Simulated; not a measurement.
## ZnS (F-43m): V_Zn, q = −1

Aim: the structure, spin and electronic states of V_Zn in ZnS (F-43m) with charge −1. The model is a cell of 250 host atoms with 1 Zn taken out.

Program: an electronic-structure code. Level of theory: plane-wave PAW DFT, PBEsol; relaxation and single points of a defect supercell at fixed charge in a uniform background. Results are calculated unless marked as measured.

### 1. Set-up

The cell holds 249 atoms: 124 Zn and 125 S. Cell: a = 18.938 Å, b = 18.938 Å, c = 18.938 Å, α = 60.0°, β = 60.0°, γ = 60.0°. It derives from ZnS (space group F-43m). Nearest the centre at fractional (0.400, 0.400, 0.600): S116 at 2.32 Å, S76 at 2.32 Å, S66 at 2.32 Å, S68 at 2.32 Å, Zn87 at 3.79 Å, Zn176 at 3.79 Å, Zn166 at 3.79 Å, Zn136 at 3.79 Å. The cell carries charge −1.

The host's dielectric constants go in as inputs: 6.08 for the electrons alone, 8.98 with the ions, computed on the host (DFPT, PBEsol).

The cell's shortest repeat is 18.9 Å.

The run is spin-polarised, with the moment locked to 1 μB.

### 2. Geometry, PBEsol

Each atom starts 0.04 Å or so off its site in a random direction: a symmetric start keeps its symmetry, and would miss off-centre moves and Jahn–Teller distortions. Forces are taken at the zone centre alone. The cell holds 1 electron more than the neutral one, with a uniform background that keeps it neutral on the whole. The electron count is odd, so at least one spin is unpaired; this run locks the moment at 1 μB.

A first try with fixed occupations did not converge (60 cycles in all, 12 s). This run has a Fermi–Dirac width of 0.01 eV.

File qm1_M1.relax_smeared/input.yaml:

```yaml
crystal:
  lattice:
    - [0.0, 2.67817774, 2.67817774]
    - [2.67817774, 0.0, 2.67817774]
    - [2.67817774, 2.67817774, 0.0]
  atoms:
    - { symbol: Zn, position: [0.0, 0.0, 0.0] }
    - { symbol: S, position: [0.75, 0.75, 0.75] }
  supercell: [5, 5, 5]
  defects: [{ vacancy: 126 }]
total_charge: -1
basis:
  ecutwfc: 420
  xc_grid: 2
hamiltonian:
  xc: pbesol
  pseudopotentials: { kind: paw, paw: { folder: soft_1 }, xc_functional: pbe }
kpoints:
  mp_grid: { grid: [1, 1, 1] }
magnetization:
  spin_polarized: true
  initial_magnetization: 1
  spin_locking: { lock_magnetization: hard }
scf:
  occupations: { method: fermi_dirac, width: 0.01 }
  max_iter: 60
output:
  forces: true
  charged_corrections:
    epsilon: 6.08
    static_epsilon: 8.98
    defect_position: [0.4, 0.4, 0.6]
relax:
  f_tol: 0.02
  max_steps: 60
  random_displacement: { amplitude: 0.04, seed: 2255 }
checkpoint:
  write: "../qm1_M1.relax_smeared.run"
  compress: false
  write_wavefunctions: true
  write_every: 100000
```

Started as:

```console
> dft run input.yaml --threads 32 --pin off --max-ram 84787MiB --backend cuda --events-out ev --progress --plain --runs-dir out --max-vram 78GiB
```

Numbers of over 12 decimals in the logs are rounded to 6 here.

Log:

```text
[... repeated set-up lines and file paths are left out, and long positions are rounded to six places ...]
Engine: dft, aarch64-unknown-linux-gnu
Pseudopotentials: kind: paw
Pseudopotential: Zn, paw, valence charge 12, recommended cutoff 420 eV (normal), soft_1/Zn.paw
Pseudopotential: S, paw, valence charge 6, recommended cutoff 420 eV (normal), soft_1/S.paw
Functional definition: PBEsol
  exchange = pbesol_x
  correlation = pbesol_c
[...]
Crystal: 249 atoms, lattice volume = 4802.399 Å³
Basis set: ecut = 420 eV, 93729 PW (Γ), exchange–correlation on 256×256×256 points (8 copies of the dense FFT grid, shifted against one another)
Bands: 1369, of which v1, the nominal top of the filled ones, is band 1120 counted from 1 (1119 counted from 0)
Symmetry: 1 space group operations
k-points: 1
Non-local potential: Zn, projectors of the file, l = 0: 2, l = 1: 2, l = 2: 3, l = 3: 1
Non-local potential: S, projectors of the file, l = 0: 2, l = 1: 2, l = 2: 1
PAW form: soft (Blöchl's): semilocal exchange-correlation on the pseudo side does not see the compensation charge
PAW frozen core: Zn, regenerated for the run's functional, and the local potential with it (the file was generated under x = pbe(κ = 0.804, μ = 0.219515), c = pbe(β = 0.066725))
PAW frozen core: S, regenerated for the run's functional, and the local potential with it (the file was generated under x = pbe(κ = 0.804, μ = 0.219515), c = pbe(β = 0.066725))
PAW one-centre angular grid: Zn, 590 points (default); XC on 64 Gauss nodes
PAW one-centre angular grid: S, 110 points (default); XC on 64 Gauss nodes
Initial density: superposition of atomic densities (chi_scale 0.1, normalization cell, long waves kept (reshape's long-wave potential 0.16 eV rms))
Starting moments: Σ|m| = 1 μB on 249 of 249 sites
Initial wavefunctions: pseudopotential atomic-orbital guess
[...]
Functional: x = pbesol(κ = 0.804, μ = 0.123457), c = pbesol(β = 0.046)
iter 1 solved again at ethr=1.75e-3 eV; its pass at ethr=3.10e-3 eV (dr2=3.92e1 eV) is discarded
SCF iter   1: F=—  HF=-517645.402276 eV  |Δ(HF+E_count)|=         —  Δρ=1.87e-2 (↑1.84e-2 ↓1.87e-2)  dr2=3.94e1  dr2_m=6.39e-2  M=1.000 μB ∫|m|=1.039 μB  Hψ=27427
preconditioner: auto → Resta (q_TF=auto, 2.402 Å⁻¹)  ε∞=6.3  [insulator: Δε(μ)=0.042 eV  Ē_g=10.965 eV  σ=0.010 eV  W_gap=0.78  n_scr=1138 (ndim 8)  ℏωp=25.4 eV  f_vac=0.001  D(μ)=19.61/eV (n_scr^D=58)  ε∞_Penn≈6.3]
spin=Collinear: Resta preconditioning applied to the charge; magnetization (m = ρ↑ − ρ↓) channel mixes plain (no charge-response kernel on spin).
SCF iter   2: F=—  HF=-517639.272564 eV  |Δ(HF+E_count)|=    6.13e0  Δρ=1.17e-2 (↑1.15e-2 ↓1.17e-2)  dr2=1.76e1  dr2_m=3.18e-2  M=1.000 μB ∫|m|=1.039 μB  Hψ=3150
SCF iter   3: F=—  HF=-517635.754015 eV  |Δ(HF+E_count)|=    3.52e0  Δρ=5.82e-3 (↑4.85e-3 ↓5.82e-3)  dr2=4.33e0  dr2_m=1.12e-1  M=1.000 μB ∫|m|=1.094 μB  Hψ=4268
[...]
SCF iter  15: F=-517635.334130 eV  HF=-517635.334131 eV  |Δ(HF+E_count)|=   5.38e-7  Δρ=3.94e-6 (↑2.04e-6 ↓3.94e-6)  dr2=2.35e-6  dr2_m=1.36e-7  M=1.000 μB ∫|m|=1.065 μB  Hψ=6982
SCF 1 converged in 15 iterations: F = -517635.334130 eV  dr2 = 2.35e-6
  greatest PAW one-centre occupation: 0.984 electrons in one spin orbital (limit 2), on the Zn atom at site 116 (counted from 0), in its partial waves of l = 2
relax step   1: F+E_penalty+E_count = -517635.33413003 eV  Δ(F+E_penalty+E_count) = +0.000e0 eV  max|allowed force component| = 7.083e-1 eV/Å  Δτ_max = 0.0000 Å  (15 SCF iters, dr2 threshold 1.00e-5 eV, accepted)
[... the SCF cycles and remarks between the steps are left out from here to the last step ...]
relax step   2: F+E_penalty+E_count = -517636.80201860 eV  Δ(F+E_penalty+E_count) = -1.468e0 eV  max|allowed force component| = 3.956e-1 eV/Å  Δτ_max = 0.0812 Å  (11 SCF iters, dr2 threshold 3.14e-5 eV, accepted)
relax step   3: F+E_penalty+E_count = -517637.38457001 eV  Δ(F+E_penalty+E_count) = -5.826e-1 eV  max|allowed force component| = 5.492e-2 eV/Å  Δτ_max = 0.0915 Å  (10 SCF iters, dr2 threshold 9.78e-6 eV, accepted)
[...]
SCF iter   1: F=—  HF=-517637.393335 eV  |Δ(HF+E_count)|=         —  Δρ=4.29e-4 (↑2.31e-4 ↓4.29e-4)  dr2=2.46e-2  dr2_m=1.64e-3  M=1.000 μB ∫|m|=1.061 μB  Hψ=9613
[...]
SCF iter   2: F=—  HF=-517637.392056 eV  |Δ(HF+E_count)|=   1.28e-3  Δρ=1.84e-4 (↑1.71e-4 ↓1.84e-4)  dr2=3.89e-3  dr2_m=5.15e-5  M=1.000 μB ∫|m|=1.060 μB  Hψ=4209
SCF iter   3: F=—  HF=-517637.393640 eV  |Δ(HF+E_count)|=   1.58e-3  Δρ=1.36e-4 (↑1.26e-4 ↓1.36e-4)  dr2=1.83e-3  dr2_m=6.58e-5  M=1.000 μB ∫|m|=1.059 μB  Hψ=4248
SCF iter   4: F=—  HF=-517637.391630 eV  |Δ(HF+E_count)|=   2.01e-3  Δρ=3.14e-5 (↑2.67e-5 ↓3.14e-5)  dr2=1.26e-4  dr2_m=3.48e-6  M=1.000 μB ∫|m|=1.059 μB  Hψ=4248
SCF iter   5: F=—  HF=-517637.390803 eV  |Δ(HF+E_count)|=   8.27e-4  Δρ=1.75e-5 (↑9.65e-6 ↓1.75e-5)  dr2=5.36e-5  dr2_m=2.22e-6  M=1.000 μB ∫|m|=1.059 μB  Hψ=4462
[...]
SCF iter   9: F=—  HF=-517637.390800 eV  |Δ(HF+E_count)|=   1.75e-7  Δρ=1.42e-6 (↑7.00e-7 ↓1.42e-6)  dr2=3.30e-7  dr2_m=1.56e-8  M=1.000 μB ∫|m|=1.059 μB  Hψ=4462
SCF iter  10: F=—  HF=-517637.390800 eV  |Δ(HF+E_count)|=   1.38e-8  Δρ=9.16e-7 (↑2.93e-7 ↓9.16e-7)  dr2=1.37e-7  dr2_m=7.74e-9  M=1.000 μB ∫|m|=1.059 μB  Hψ=4248
SCF iter  11: F=-517637.390800 eV  HF=-517637.390800 eV  |Δ(HF+E_count)|=  2.33e-10  Δρ=1.97e-7 (↑1.85e-7 ↓1.97e-7)  dr2=7.09e-9  dr2_m=4.59e-11  M=1.000 μB ∫|m|=1.059 μB  Hψ=6613
SCF 4 converged in 11 iterations: F = -517637.390800 eV  dr2 = 7.09e-9
relax step   4: F+E_penalty+E_count = -517637.39080009 eV  Δ(F+E_penalty+E_count) = -6.230e-3 eV  max|allowed force component| = 1.684e-2 eV/Å  Δτ_max = 0.0313 Å  (11 SCF iters, accepted)
[...]
NSCF: frozen V_eff on 1 k-points
the band table was solved once a step of the walk had ended and its energy, with any forces and stress, was formed, with the checks that follow a solve (11494 applications of the Hamiltonian). They found nothing against the state; [...]
SCF converged after 11 iterations
Stability checked in part: among states of this total moment the steps that led to this state did not find it unstable. No probe was made; neither looks for a lower state of another moment (fixed_total_moment; see scf.lower_state_search)
Magnetization: 1.0000 μB (1120.0000 up, 1119.0000 down)
Absolute magnetization: 1.0613 μB (∫|ρ↑−ρ↓|, with the PAW one-centre terms)
Spin contamination: 0.0005 ħ² per cell (⟨S²⟩ above its minimum at these occupations)
Per-site moments (μB) at R_I (Å): [(6.739806206640104e-5, 0.956543), (0.0037425, 0.956971), (8.471445081349503e-5, 0.956781), [... 6 left out ...]
Free energy (F): -517637.390800 eV
Harris-Foulkes:  -517637.390800 eV  (|F-HF|=2.15e-9)
Internal energy: -517637.371737 eV  (E = F + TS)
E sigma→0 (E₀):  -517637.381268 eV
Entropy (-TS):   -0.019063 eV (-0.077 meV/atom)
Fermi energy:    6.136452 (↑ 7.070603, ↓ 6.136452) eV
--- Per-component energies (eV) ---
  E_band       = 764.959361
  E_kinetic    = 31597.685062
  E_local      = -280201.510216  (includes V_loc(G=0)·N_el)
  E_nonlocal   = 106136.807701
  E_hartree    = 106602.601583
  E_xc         = -20684.809891
  E_vxc        = -16745.536149  (∫ρ·V_xc dr)
  E_paw        = -304666.939238  (= ΣΔE_a)
  E_vpaw       = -53227.651202  (= ΣTr[D̂ρ^β])
  E_aug_tail   = -0.032250  (compensation charges beyond the density's cutoff)
  E_ewald      = -156527.790282
  E_core_change = 106.615796  (= ΣΔE_core)
  E_smearing   = -0.019063  (= −TS)
  E_closure    = -0.000000  (closes the sum)
  E_deformation_potential = -12.094769  (in the stress; not in F)
  Σ components = -517637.390800   (vs F -517637.390800, Δ=0.00e0)
--- Forces (eV/Å), atoms counted from 1 ---
  atom   1  Zn    -0.00220584     0.00297512     0.00104445
  atom   2  S      0.00147961     0.00001669    -0.00256638
  [... 4 atoms left out ...]
  [... 243 more lines of this table ...]
  max |Σ_I F_I| component: 1.40e-5 eV/Å
--- Charged-cell corrections in eV (Makov–Payne, q = -1.000 e, ε = 8.980) ---
  F (periodic)     = -517637.390800  (uncorrected; the corrections below are reported, never added to it)
  E_corr1          = +0.137256  (monopole, q²α_M/2εL)
  F Makov-Payne    = -517637.253544  (F + E_corr1; no measured alignment; for a localised charge, not one spread in a band: unchecked)
  no potential alignment in this run, which stands beside a crystal: run the host's input off dft write-host-input, and read the two finished runs by dft place-levels (neither reads a slab, a wire or a sheet, whose cell leaves a vacuum)
--- Band table (eV) ---
  k-point 0 ↑: bands = ["-7.3898", "-7.1142", "-7.0969", "-7.0967", "-7.0960", "-7.0835", "-7.0827", "-7.0822", "-7.0705", "-6.9847", [... rest cut ...]
  k-point 0 ↓: bands = ["-7.3871", "-7.1112", "-7.0937", "-7.0935", "-7.0928", "-7.0818", "-7.0810", "-7.0805", "-7.0685", "-6.9818", [... rest cut ...]
--- Relaxed structure (4 steps of the walk, 4 accepted, 0 SCFs on fresh bases) ---
  F+E_penalty+E_count = -517637.39080009 eV   max|allowed force component| = 1.684e-2 eV/Å
  atoms:
    - { symbol: Zn, position: [1.9274395785616715e-5, 0.000177, -0.000188] }
    - { symbol: S, position: [0.150036, 0.150115, 0.149714] }
    [... 4 atoms left out ...]
  [... 243 more lines of this table ...]
```

The job ended after 21 s (1 × NVIDIA GB200 with 32 threads of Arm Neoverse V2, shared host; peak memory 7.6 GiB).

Step by step:

| step | energy less that of the first step (eV) | largest force component (eV/Å) |
| --- | --- | --- |
| 1 | 0.0000 | 0.7083 |
| 2 | -1.4679 | 0.3956 |
| 3 | -2.0504 | 0.0549 |
| 4 | -2.0567 | 0.0168 |

The atoms that moved most (Å, from the sites as typed, ahead of the random displacement):

```csv
atom,dx,dy,dz,length
S66,0.065,0.061,0.060,0.108
S116,0.064,-0.060,-0.062,0.107
S76,-0.059,0.060,-0.062,0.104
S68,-0.058,-0.059,0.058,0.101
Zn174,0.057,0.046,-0.057,0.093
Zn117,0.058,-0.046,0.056,0.093
Zn125,0.057,0.057,-0.044,0.092
Zn166,0.055,-0.056,0.047,0.092
```

The largest force component ends at 0.0168 eV/Å, within the tolerance of 0.02 eV/Å. The energy fell by 2.06 eV, counted from the randomly displaced start.

Neighbours of the ideal centre at the end:

```
 atom  distance (Å)
 S116         2.212
  S66         2.213
  S76         2.216
  S68         2.217
Zn117         3.707
Zn174         3.707
Zn166         3.708
Zn128         3.708
Zn125         3.708
Zn119         3.709
Zn136         3.709
Zn134         3.710
 Zn79         3.710
Zn176         3.711
 Zn87         3.711
 Zn77         3.712
```

### 3. Single point

File qm1_M1.gamma/input.yaml:

```yaml
crystal:
  checkpoint: "../qm1_M1.relax_smeared.run"
  host: checkpoint
total_charge: -1
basis:
  ecutwfc: 420
  xc_grid: 2
hamiltonian:
  xc: pbesol
  pseudopotentials: { kind: paw, paw: { folder: soft_1 }, xc_functional: pbe }
kpoints:
  mp_grid: { grid: [1, 1, 1] }
magnetization:
  spin_polarized: true
  initial_magnetization: 1
  spin_locking: { lock_magnetization: hard }
scf:
  occupations: { method: fermi_dirac, width: 0.01 }
  max_iter: 60
output:
  forces: true
  charged_corrections:
    epsilon: 6.08
    static_epsilon: 8.98
    defect_position: [0.4, 0.4, 0.6]
  eigenvalues: true
checkpoint:
  read: "../qm1_M1.relax_smeared.run"
  write: "../qm1_M1.gamma.run"
  compress: false
  write_wavefunctions: false
  write_every: 100000
```

Log:

```text
[...]
crystal.checkpoint: the structure is that of <dir>, a `relax` run, at its step 4: its result, under pbesol at a charge of -1 e; 249 atoms read, 0 with a starting moment; crystal.structure_sha256 for this input is
[...]
device memory: the entry about to start is reckoned to put 28.0 GiB on a device that reports 168.8 GiB free (of which the cap on the GPU budget leaves the run 78.0 GiB)
GPU FFT provider: cuFFT
GPU libraries: cuBLAS 13.8.1, cuFFT 12.4.0, cuSOLVER 12.3.2
GPU matrix products: emulated (plane waves: as basis.precision tells), large ones in fixed point in workspaces of 1.00 GiB
Crystal: 249 atoms, lattice volume = 4802.399 Å³
Basis set: ecut = 420 eV, 93729 PW (Γ), exchange–correlation on 256×256×256 points (8 copies of the dense FFT grid, shifted against one another)
Bands: 1369, of which v1, the nominal top of the filled ones, is band 1120 counted from 1 (1119 counted from 0)
Symmetry: 1 space group operations
[...]
k-points: 1
[...]
Stability of the state it starts from, as read at its close in the collinear treatment: not read negative (Ritz values of 1 − χ₀K, real part plus size of imaginary part, from 1.1 to 1.1, by its mixing steps under no symmetry); [...]
Starting moments: Σ|m| = 1 μB on 249 of 249 sites; this step starts from the density that it was given
[...]
GPU buffer pool allocated for 2097152 grid points (all kernels)
GPU transforms: local potential and band sums: pruned to the plane-wave sphere, on 125×125×125
[...]
SCF iter   1: F=—  HF=-517637.390800 eV  |Δ(HF+E_count)|=         —  Δρ=1.97e-7 (↑1.85e-7 ↓1.97e-7)  dr2=7.08e-9  dr2_m=4.60e-11  M=1.000 μB ∫|m|=1.059 μB  Hψ=6736
[...]
SCF iter   2: F=-517637.390800 eV  HF=-517637.390800 eV  |Δ(HF+E_count)|=  6.40e-10  Δρ=1.11e-7 (↑1.05e-7 ↓1.11e-7)  dr2=3.63e-9  dr2_m=2.16e-11  M=1.000 μB ∫|m|=1.059 μB  Hψ=5176
SCF 1 converged in 2 iterations: F = -517637.390800 eV  dr2 = 3.63e-9
[...]
SCF converged after 2 iterations
[...]
Magnetization: 1.0000 μB (1120.0000 up, 1119.0000 down)
Absolute magnetization: 1.0613 μB (∫|ρ↑−ρ↓|, with the PAW one-centre terms)
[...]
Per-site moments (μB) at R_I (Å): [(6.73950538562757e-5, 0.956543), (0.0037425, 0.956971), (8.47159158099685e-5, 0.956781), [... 6 left out ...]
Free energy (F): -517637.390800 eV
[...]
Internal energy: -517637.371737 eV  (E = F + TS)
E sigma→0 (E₀):  -517637.381268 eV
Entropy (-TS):   -0.019063 eV (-0.077 meV/atom)
Fermi energy:    6.136453 (↑ 7.070603, ↓ 6.136453) eV
[...]
--- Forces (eV/Å), atoms counted from 1 ---
  atom   1  Zn    -0.00220540     0.00297517     0.00104500
  atom   2  S      0.00147983     0.00001703    -0.00256689
  [... 4 atoms left out ...]
  [... 243 more lines of this table ...]
  max |Σ_I F_I| component: 1.06e-5 eV/Å
--- Charged-cell corrections in eV (Makov–Payne, q = -1.000 e, ε = 6.080 of the electrons, 8.980 with the ions) ---
[...]
E_corr1          = +0.202724  (monopole, q²α_M/2εL)
  F Makov-Payne    = n/a  (the rows are of the electrons' constant alone; dft place-levels tells what screens the charge)
[...]
--- Band table (eV) ---
[...]
```

Elapsed: 5.4 s, on 1 × NVIDIA GB200 with 32 threads; peak memory 4.5 GiB; 16 s of CPU time.

The largest moments in the atoms' spheres: S68 0.07, S76 0.07, S66 0.07, S116 0.06, S70 0.01, S20 0.01 μB.

[end of part 1 of 2]

[Logs are printed without paths, hosts, clocks, repeated set-up lines and the standing remarks that a program may print on its own settings, such as how far it seeks lower states.]

[Hosts, paths, dates, database ids (printed as entryN), source tags and the programs' standing remarks are cut or masked in the printed files.]

[A defect's name tells the site on which it was built; relaxed atoms can leave that site.]

[For some hosts the program warned that the k-mesh of the response run may be too coarse for force constants and the static dielectric constant; such warnings are not shown here.]
